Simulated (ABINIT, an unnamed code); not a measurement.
# NiO2 (P-3m1): G0W0 with ABINIT, start to end, part 2 of 3

Wanted: ground state, empty states, screening and self-energy for NiO2 (P-3m1).

ABINIT 10.8.3.22 (patched build); LDA and many-body steps on it, plane waves. Known limits of the many-body steps: not at the basis limit; no spin polarisation; d states lean on the start; coarse k mesh.

So far. Step 2 (Ground state): The gap is indirect, with the least direct gap 0.18 eV higher.

## Step 3: Bands along the symmetry lines

Level of this step: DFT, LDA, plane waves, norm-conserving pseudopotentials (ABINIT).

Levels along a band path, at the cheap level, show where the edges lie and whether the meshes to come will hold them.

Input file run.abi:

```
acell 3*1.0 Angstrom
rprim 
  2.798781865034 -0.000000000008 0.000000000000
  -1.399390932510 2.423816194775 0.000000000000
  0.000000000000 0.000000000000 4.618273000000
ntypat 2
znucl 28 8
natom 3
typat 1 2 2
xred 
  0.000000000000 0.000000000000 0.500000000000
  0.666666666667 0.333333333333 0.706039000000
  0.333333333333 0.666666666667 0.293961000000
pp_dirpath "pseudos"
pseudos "Ni.upf, O.upf"
ecut 45
iscf -2
irdden 1
kptopt 0
nkpt 75
kpt 
  0.00000000 0.00000000 0.00000000
  0.06250000 0.00000000 0.00000000
  0.12500000 0.00000000 0.00000000
  0.18750000 0.00000000 0.00000000
  0.25000000 0.00000000 0.00000000
  0.31250000 0.00000000 0.00000000
  0.37500000 0.00000000 0.00000000
  0.43750000 0.00000000 0.00000000
  0.50000000 0.00000000 0.00000000
  0.47916667 0.04166667 0.00000000
  0.45833333 0.08333333 0.00000000
  0.43750000 0.12500000 0.00000000
  0.41666666 0.16666666 0.00000000
  0.39583333 0.20833333 0.00000000
  0.37500000 0.25000000 0.00000000
  0.35416666 0.29166666 0.00000000
  0.33333333 0.33333333 0.00000000
  0.29166666 0.29166666 0.00000000
  0.25000000 0.25000000 0.00000000
  0.20833333 0.20833333 0.00000000
  0.16666666 0.16666666 0.00000000
  0.12500000 0.12500000 0.00000000
  0.08333333 0.08333333 0.00000000
  0.04166667 0.04166667 0.00000000
  0.00000000 0.00000000 0.00000000
  0.00000000 0.00000000 0.06250000
  0.00000000 0.00000000 0.12500000
  0.00000000 0.00000000 0.18750000
  0.00000000 0.00000000 0.25000000
  0.00000000 0.00000000 0.31250000
  0.00000000 0.00000000 0.37500000
  0.00000000 0.00000000 0.43750000
  0.00000000 0.00000000 0.50000000
  0.06250000 0.00000000 0.50000000
  0.12500000 0.00000000 0.50000000
  0.18750000 0.00000000 0.50000000
  0.25000000 0.00000000 0.50000000
  0.31250000 0.00000000 0.50000000
  0.37500000 0.00000000 0.50000000
  0.43750000 0.00000000 0.50000000
  0.50000000 0.00000000 0.50000000
  0.47916667 0.04166667 0.50000000
  0.45833333 0.08333333 0.50000000
  0.43750000 0.12500000 0.50000000
  0.41666666 0.16666666 0.50000000
  0.39583333 0.20833333 0.50000000
  0.37500000 0.25000000 0.50000000
  0.35416666 0.29166666 0.50000000
  0.33333333 0.33333333 0.50000000
  0.29166666 0.29166666 0.50000000
  0.25000000 0.25000000 0.50000000
  0.20833333 0.20833333 0.50000000
  0.16666666 0.16666666 0.50000000
  0.12500000 0.12500000 0.50000000
  0.08333333 0.08333333 0.50000000
  0.04166667 0.04166667 0.50000000
  0.00000000 0.00000000 0.50000000
  0.50000000 0.00000000 0.50000000
  0.50000000 0.00000000 0.43750000
  0.50000000 0.00000000 0.37500000
  0.50000000 0.00000000 0.31250000
  0.50000000 0.00000000 0.25000000
  0.50000000 0.00000000 0.18750000
  0.50000000 0.00000000 0.12500000
  0.50000000 0.00000000 0.06250000
  0.50000000 0.00000000 0.00000000
  0.33333333 0.33333333 0.50000000
  0.33333333 0.33333333 0.43750000
  0.33333333 0.33333333 0.37500000
  0.33333333 0.33333333 0.31250000
  0.33333333 0.33333333 0.25000000
  0.33333333 0.33333333 0.18750000
  0.33333333 0.33333333 0.12500000
  0.33333333 0.33333333 0.06250000
  0.33333333 0.33333333 0.00000000
istwfk *1
nband 22
nbdbuf 2
tolwfr 1e-08
nstep 40
prtwf 0
prtvol 0
indata_prefix "in"
outdata_prefix "out"
tmpdata_prefix "tmp"
```

Command:

```
$ abinit run.abi > log
```

Numbers of over 12 decimals in the logs are rounded to 6 here.

What it wrote:

```text
.Version 10.8.3.22 of ABINIT. v10.8.2 released Aug 2026.

 Symmetries : space group P-3 m 1 (#164); Bravais hP (primitive hexag.)
[... echo of the input left out ...]
== DATASET  1 ==================================================================
-   mpi_nproc: 1, omp_nthreads: -1 (-1 if OMP is not activated)

--- !DatasetInfo
iteration_state: {dtset: 1, }
dimensions: {natom: 3, nkpt: 75, mband: 22, nsppol: 1, nspinor: 1, nspden: 1, mpw: 3078, }
cutoff_energies: {ecut:  45.0, pawecutdg:  -1.0, }
electrons: {nelect:   3.00000000E+01, charge:   0.00000000E+00, occopt:   1.00000000E+00, tsmear:   1.00000000E-02, }

 Real(R)+Recip(G) space primitive vectors, cartesian coordinates (Bohr,Bohr^-1):
 R(1)=  5.2889312  0.0000000  0.0000000  G(1)=  0.1890741  0.1091620  0.0000000
 R(2)= -2.6444656  4.5803488  0.0000000  G(2)=  0.0000000  0.2183240  0.0000000
 R(3)=  0.0000000  0.0000000  8.7272711  G(3)=  0.0000000  0.0000000  0.1145834
 Unit cell volume ucvol=  2.1141945E+02 bohr^3
 Angles (23,13,12)=  9.00000000E+01  9.00000000E+01  1.20000000E+02 degrees

 getcut: wavevector=  0.0000  0.0000  0.0000  ngfft=  32  32  54
         ecut(hartree)=     45.000   => boxcut(ratio)=   2.00360

--- Pseudopotential description ------------------------------------------------
- Ni Generated using ONCVPSP code by D. R. Hamann
- 28.00000  18.00000  201201                  znucl, zion, pspdat
12 -1012 2 -1 1340                            pspcod,pspxc,lmax,lloc,mmax
     nproj     2     2     2
  pspatm : epsatm=   19.67681024
         --- l  ekb(1:nproj) -->
             0    6.226005   -0.252128
             1   -2.909097   -0.412436
             2   -7.303617   -2.558883
 pspatm: atomic psp has been read  and splines computed

- O Generated using ONCVPSP code by D. R. Hamann
-  8.00000   6.00000  201201                  znucl, zion, pspdat
12 -1012 2 -1 926                             pspcod,pspxc,lmax,lloc,mmax
     nproj     2     2     1
  pspatm : epsatm=    6.27558587
         --- l  ekb(1:nproj) -->
[...]
2   -1.033686
 pspatm: atomic psp has been read  and splines computed

--------------------------------------------------------------------------------

================================================================================
 prteigrs : about to open file out_EIG
 Non-SCF case, kpt    1 (  0.00000  0.00000  0.00000), residuals and eigenvalues=
  7.41E-09  4.11E-09  8.51E-09  6.28E-09  2.41E-09  6.99E-09  4.49E-09  2.21E-09
  3.33E-09  1.39E-09  1.95E-09  5.29E-09  8.20E-09  9.85E-09  2.69E-09  6.12E-09
  3.01E-09  6.34E-09  6.93E-09  3.19E-09  3.91E-09  3.62E-09
 -3.6924E+00 -2.2536E+00 -2.2536E+00 -2.2446E+00 -6.0474E-01 -5.1214E-01
 -1.0664E-01 -9.6682E-02 -9.6682E-02  3.2458E-02  3.2458E-02  6.6204E-02
[...]
5.0694E-01  6.4179E-01  8.2470E-01  8.2470E-01
[...]
5.1432E-01  6.4201E-01  8.0588E-01  8.2898E-01
 Non-SCF case, kpt    3 (  0.12500  0.00000  0.00000), residuals and eigenvalues=
[...]
5.3437E-01  6.4247E-01  7.6624E-01  8.4067E-01
[...]
Non-SCF case, kpt   74 (  0.33333  0.33333  0.06250), residuals and eigenvalues=
[...]
Non-SCF case, kpt   75 (  0.33333  0.33333  0.00000), residuals and eigenvalues=
[...]
--- !ResultsGS
iteration_state: {dtset: 1, }
comment   : Summary of ground state results
lattice_vectors:
- [  5.2889312,  -0.0000000,   0.0000000, ]
- [ -2.6444656,   4.5803488,   0.0000000, ]
- [  0.0000000,   0.0000000,   8.7272711, ]
lattice_lengths: [   5.28893,    5.28893,    8.72727, ]
lattice_angles: [ 90.000,  90.000, 120.000, ] # degrees, (23, 13, 12)
lattice_volume:   2.1141945E+02
convergence: {deltae:  0.000E+00, res2:  0.000E+00, residm:  9.998E-09, diffor:  0.000E+00, }
etotal    :  -2.00597450E+02
entropy   :   0.00000000E+00
fermie    :   1.10219697E-01
cartesian_stress_tensor: null
pressure_GPa: null
xred      :
- [  0.0000E+00,   0.0000E+00,   5.0000E-01, Ni]
- [  6.6667E-01,   3.3333E-01,   7.0604E-01,  O]
- [  3.3333E-01,   6.6667E-01,   2.9396E-01,  O]
cartesian_forces: null
force_length_stats: {min: null, max: null, mean: null, }

 Integrated electronic density in atomic spheres:
 ------------------------------------------------
 Atom  Sphere_radius  Integrated_density
[...]
================================================================================

 ----iterations are completed or convergence reached----

 Mean square residual over all n,k,spin=   50.352E-10; max=  99.984E-10
 reduced coordinates (array xred) for    3 atoms
[...]
0.666666666667      0.333333333333      0.706039000000
       0.333333333333      0.666666666667      0.293961000000

 cartesian coordinates (angstrom) at end:
[...]
2      1.399391     0.807939     3.260681
    3      4.67e-12     1.615877     1.357592
 length scales=  1.889726125908  1.889726125908  1.889726125908 bohr
              =  1.000000000000  1.000000000000  1.000000000000 angstroms
 prteigrs : about to open file out_EIG
 Eigenvalues (hartree) for nkpt=  75  k points:
 kpt#   1, nband= 22, wtk=  1.00000, kpt=  0.0000  0.0000  0.0000 (reduced coord)
[...]
kpt#   2, nband= 22, wtk=  1.00000, kpt=  0.0625  0.0000  0.0000 (reduced coord)
[...]
kpt#   3, nband= 22, wtk=  1.00000, kpt=  0.1250  0.0000  0.0000 (reduced coord)
[...]
kpt#  74, nband= 22, wtk=  1.00000, kpt=  0.3333  0.3333  0.0625 (reduced coord)
[...]
0.15295    0.60773    0.64381    0.64381    0.65609    0.73842
 kpt#  75, nband= 22, wtk=  1.00000, kpt=  0.3333  0.3333  0.0000 (reduced coord)
  -3.69218   -2.25493   -2.25493   -2.24433   -0.52613   -0.52613   -0.09797   -0.09797
  -0.08433   -0.02101   -0.02101    0.00502    0.04482    0.08371    0.08371    0.15252
   0.15252    0.60822    0.64328    0.64328    0.65773    0.73389

== END DATASET(S) ==============================================================
================================================================================

 -outvars: echo values of variables after computation  --------
            nband          22
             nkpt          75
          spgroup         164
 [... the other variables as echoed above ...]

 Calculation completed.
```

This step gave:

```
gap                        : 0.9170 eV
k of the valence top       : 0.125, 0, 0.5
k of the conduction bottom : 0.25, 0, 0.5
least direct gap           : 1.203 eV
```

The gap is 0.917 eV, +0.042 eV from the run before at this level.

The electronic bands at the labelled points (eV, zero at the top of the highest filled band):

| point | band 12 | band 13 | band 14 | band 15 | band 16 | band 17 | band 18 | band 19 |
| --- | --- | --- | --- | --- | --- | --- | --- | --- |
| Γ | -1.20 | -1.20 | -0.87 | -0.42 | 2.05 | 2.05 | 7.40 | 10.79 |
| halfway | -1.55 | -0.87 | -0.78 | -0.48 | 1.09 | 1.84 | 9.62 | 13.05 |
| M | -2.31 | -1.70 | -1.67 | -1.01 | 1.43 | 2.00 | 12.15 | 12.97 |
| halfway | -2.55 | -1.67 | -1.28 | -0.66 | 1.31 | 1.50 | 13.05 | 13.26 |
| K | -2.87 | -1.78 | -0.72 | -0.72 | 1.15 | 1.15 | 13.55 | 14.50 |
| halfway | -1.46 | -1.34 | -0.67 | -0.31 | 1.30 | 1.40 | 10.22 | 13.77 |
| Γ | -1.20 | -1.20 | -0.87 | -0.42 | 2.05 | 2.05 | 7.40 | 10.79 |
| halfway | -1.59 | -1.22 | -1.22 | -0.18 | 2.07 | 2.07 | 8.11 | 10.58 |
| A | -2.12 | -1.24 | -1.24 | -0.10 | 2.09 | 2.09 | 9.53 | 9.60 |
| halfway | -1.51 | -1.14 | -0.85 | -0.33 | 0.92 | 1.81 | 10.69 | 11.51 |
| L | -1.70 | -1.70 | -1.67 | -1.09 | 1.43 | 1.91 | 11.38 | 12.52 |
| halfway | -2.35 | -1.67 | -1.16 | -0.81 | 1.46 | 1.59 | 12.17 | 13.30 |
| H | -3.14 | -1.77 | -0.83 | -0.83 | 1.45 | 1.45 | 13.18 | 14.42 |
| halfway | -1.45 | -1.31 | -0.64 | -0.48 | 0.98 | 1.57 | 11.04 | 12.03 |
| A | -2.12 | -1.24 | -1.24 | -0.10 | 2.09 | 2.09 | 9.53 | 9.60 |
| jump to L | -1.70 | -1.70 | -1.67 | -1.09 | 1.43 | 1.91 | 11.38 | 12.52 |
| halfway | -2.02 | -1.70 | -1.66 | -1.04 | 1.44 | 1.95 | 11.66 | 12.75 |
| M | -2.31 | -1.70 | -1.67 | -1.01 | 1.43 | 2.00 | 12.15 | 12.97 |
| jump to H | -3.14 | -1.77 | -0.83 | -0.83 | 1.45 | 1.45 | 13.18 | 14.42 |
| halfway | -3.00 | -1.77 | -0.78 | -0.78 | 1.30 | 1.30 | 13.36 | 14.55 |
| K | -2.87 | -1.78 | -0.72 | -0.72 | 1.15 | 1.15 | 13.55 | 14.50 |

## Step 4: Empty states on the mesh, 3×3×2 mesh, 34 bands

The sums over transitions need many empty states on a uniform mesh; this step solves for them.

Input file run.abi:

```
acell 3*1.0 Angstrom
rprim 
  2.798781865034 -0.000000000008 0.000000000000
  -1.399390932510 2.423816194775 0.000000000000
  0.000000000000 0.000000000000 4.618273000000
ntypat 2
znucl 28 8
natom 3
typat 1 2 2
xred 
  0.000000000000 0.000000000000 0.500000000000
  0.666666666667 0.333333333333 0.706039000000
  0.333333333333 0.666666666667 0.293961000000
pp_dirpath "pseudos"
pseudos "Ni.upf, O.upf"
ecut 45
ngkpt 3 3 2
nshiftk 1
shiftk 0 0 0
kptopt 1
chksymbreak 0
iscf -2
irdden 1
istwfk *1
nband 34
nbdbuf 4
tolwfr 1e-09
nstep 60
prtvol 0
indata_prefix "in"
outdata_prefix "out"
tmpdata_prefix "tmp"
```

Command:

```
$ abinit run.abi > log
```

What it wrote:

```text
.Version 10.8.3.22 of ABINIT. v10.8.2 released Aug 2026.

 Symmetries : space group P-3 m 1 (#164); Bravais hP (primitive hexag.)
[... echo of the input left out ...]
== DATASET  1 ==================================================================
-   mpi_nproc: 1, omp_nthreads: -1 (-1 if OMP is not activated)

--- !DatasetInfo
iteration_state: {dtset: 1, }
dimensions: {natom: 3, nkpt: 6, mband: 34, nsppol: 1, nspinor: 1, nspden: 1, mpw: 3078, }
cutoff_energies: {ecut:  45.0, pawecutdg:  -1.0, }
electrons: {nelect:   3.00000000E+01, charge:   0.00000000E+00, occopt:   1.00000000E+00, tsmear:   1.00000000E-02, }

 Real(R)+Recip(G) space primitive vectors, cartesian coordinates (Bohr,Bohr^-1):
 R(1)=  5.2889312  0.0000000  0.0000000  G(1)=  0.1890741  0.1091620  0.0000000
 R(2)= -2.6444656  4.5803488  0.0000000  G(2)=  0.0000000  0.2183240  0.0000000
 R(3)=  0.0000000  0.0000000  8.7272711  G(3)=  0.0000000  0.0000000  0.1145834
 Unit cell volume ucvol=  2.1141945E+02 bohr^3
 Angles (23,13,12)=  9.00000000E+01  9.00000000E+01  1.20000000E+02 degrees

 getcut: wavevector=  0.0000  0.0000  0.0000  ngfft=  32  32  54
         ecut(hartree)=     45.000   => boxcut(ratio)=   2.00360

--- Pseudopotential description ------------------------------------------------
- Ni Generated using ONCVPSP code by D. R. Hamann
- 28.00000  18.00000  201201                  znucl, zion, pspdat
12 -1012 2 -1 1340                            pspcod,pspxc,lmax,lloc,mmax
     nproj     2     2     2
  pspatm : epsatm=   19.67681024
         --- l  ekb(1:nproj) -->
             0    6.226005   -0.252128
             1   -2.909097   -0.412436
             2   -7.303617   -2.558883
 pspatm: atomic psp has been read  and splines computed

- O Generated using ONCVPSP code by D. R. Hamann
-  8.00000   6.00000  201201                  znucl, zion, pspdat
12 -1012 2 -1 926                             pspcod,pspxc,lmax,lloc,mmax
     nproj     2     2     1
  pspatm : epsatm=    6.27558587
         --- l  ekb(1:nproj) -->
[...]
2   -1.033686
 pspatm: atomic psp has been read  and splines computed

--------------------------------------------------------------------------------

================================================================================
 prteigrs : about to open file out_EIG
 Non-SCF case, kpt    1 (  0.00000  0.00000  0.00000), residuals and eigenvalues=
  5.89E-10  3.56E-10  8.57E-10  4.37E-10  4.18E-10  2.44E-10  9.30E-10  6.02E-10
  8.51E-10  7.91E-10  9.83E-10  1.71E-10  8.17E-10  1.70E-10  3.43E-10  1.72E-10
  4.13E-10  2.27E-10  1.11E-10  5.74E-10  4.32E-10  5.55E-10  5.02E-10  1.31E-10
[...]
9.16E-06  2.51E-03
 -3.6924E+00 -2.2536E+00 -2.2536E+00 -2.2446E+00 -6.0474E-01 -5.1214E-01
 -1.0664E-01 -9.6682E-02 -9.6682E-02  3.2458E-02  3.2458E-02  6.6204E-02
  6.6204E-02  7.8321E-02  9.5069E-02  1.8551E-01  1.8551E-01  3.8236E-01
  5.0694E-01  6.4179E-01  8.2470E-01  8.2470E-01  9.7626E-01  9.8475E-01
  9.9879E-01  9.9879E-01  1.1446E+00  1.1452E+00  1.1508E+00  1.1508E+00
  1.1906E+00  1.1906E+00  1.4332E+00  1.4368E+00
 prteigrs : prtvol=0 or 1, do not print more k-points.

--- !ResultsGS
iteration_state: {dtset: 1, }
comment   : Summary of ground state results
lattice_vectors:
- [  5.2889312,  -0.0000000,   0.0000000, ]
- [ -2.6444656,   4.5803488,   0.0000000, ]
- [  0.0000000,   0.0000000,   8.7272711, ]
lattice_lengths: [   5.28893,    5.28893,    8.72727, ]
lattice_angles: [ 90.000,  90.000, 120.000, ] # degrees, (23, 13, 12)
lattice_volume:   2.1141945E+02
convergence: {deltae:  0.000E+00, res2:  0.000E+00, residm:  9.922E-10, diffor:  0.000E+00, }
etotal    :  -2.00597450E+02
entropy   :   0.00000000E+00
fermie    :   1.10219697E-01
cartesian_stress_tensor: null
pressure_GPa: null
xred      :
- [  0.0000E+00,   0.0000E+00,   5.0000E-01, Ni]
- [  6.6667E-01,   3.3333E-01,   7.0604E-01,  O]
- [  3.3333E-01,   6.6667E-01,   2.9396E-01,  O]
cartesian_forces: null
force_length_stats: {min: null, max: null, mean: null, }

 Integrated electronic density in atomic spheres:
 ------------------------------------------------
 Atom  Sphere_radius  Integrated_density
[...]
================================================================================

 ----iterations are completed or convergence reached----

 Mean square residual over all n,k,spin=   46.300E-11; max=  99.223E-11
 reduced coordinates (array xred) for    3 atoms
[...]
0.666666666667      0.333333333333      0.706039000000
       0.333333333333      0.666666666667      0.293961000000

 cartesian coordinates (angstrom) at end:
    1      0.000000     0.000000     2.309137
    2      1.399391     0.807939     3.260681
    3      4.67e-12     1.615877     1.357592
 length scales=  1.889726125908  1.889726125908  1.889726125908 bohr
              =  1.000000000000  1.000000000000  1.000000000000 angstroms
 prteigrs : about to open file out_EIG
 Eigenvalues (hartree) for nkpt=   6  k points:
 kpt#   1, nband= 34, wtk=  0.05556, kpt=  0.0000  0.0000  0.0000 (reduced coord)
[...]
0.18551    0.38236    0.50694    0.64179    0.82470    0.82470    0.97626    0.98475
   0.99879    0.99879    1.14463    1.14524    1.15077    1.15077    1.19057    1.19057
   1.43322    1.43678
 prteigrs : prtvol=0 or 1, do not print more k-points.

== END DATASET(S) ==============================================================
================================================================================

 -outvars: echo values of variables after computation  --------
            nband          34
             nkpt           6
          spgroup         164
 [... the other variables as echoed above ...]

 Calculation completed.
```

This step gave:

* gap: 1.123 eV
* k of the valence top: 0, 0, 0.5
* k of the conduction bottom: 0.3333, 0, 0.5
* least direct gap: 1.661 eV
* k points computed: 6
* lowest point of the top converged band, above the valence top: 28.41 eV

On this mesh the gap is 1.123 eV. The earlier step found 0.875 eV, so this mesh misses an edge.

[end of part 2 of 3]

[Paths, hosts, dates, memory and timing lines, banners, echoed tables and standing remarks are left out of the program output.]

[Logs are printed without paths, hosts, clocks, repeated set-up lines and the standing remarks that a program may print on its own settings, such as how far it seeks lower states.]

[Runs of the session that timed out or met a known fault of the program may be left out.]

[Hosts, paths, dates, database ids (printed as entryN), source tags and the programs' standing remarks are cut or masked in the printed files.]

[G0W0 gaps are taken among the corrected bands and points alone; a level outside them can change the order at an edge.]

[Where the unnamed code stands beside ABINIT at settings called matched, ABINIT's density can come from a denser mesh and the files from another edition; pairs whose starting gaps differed by over 0.03 eV were left out, so agreement reads better than it is.]
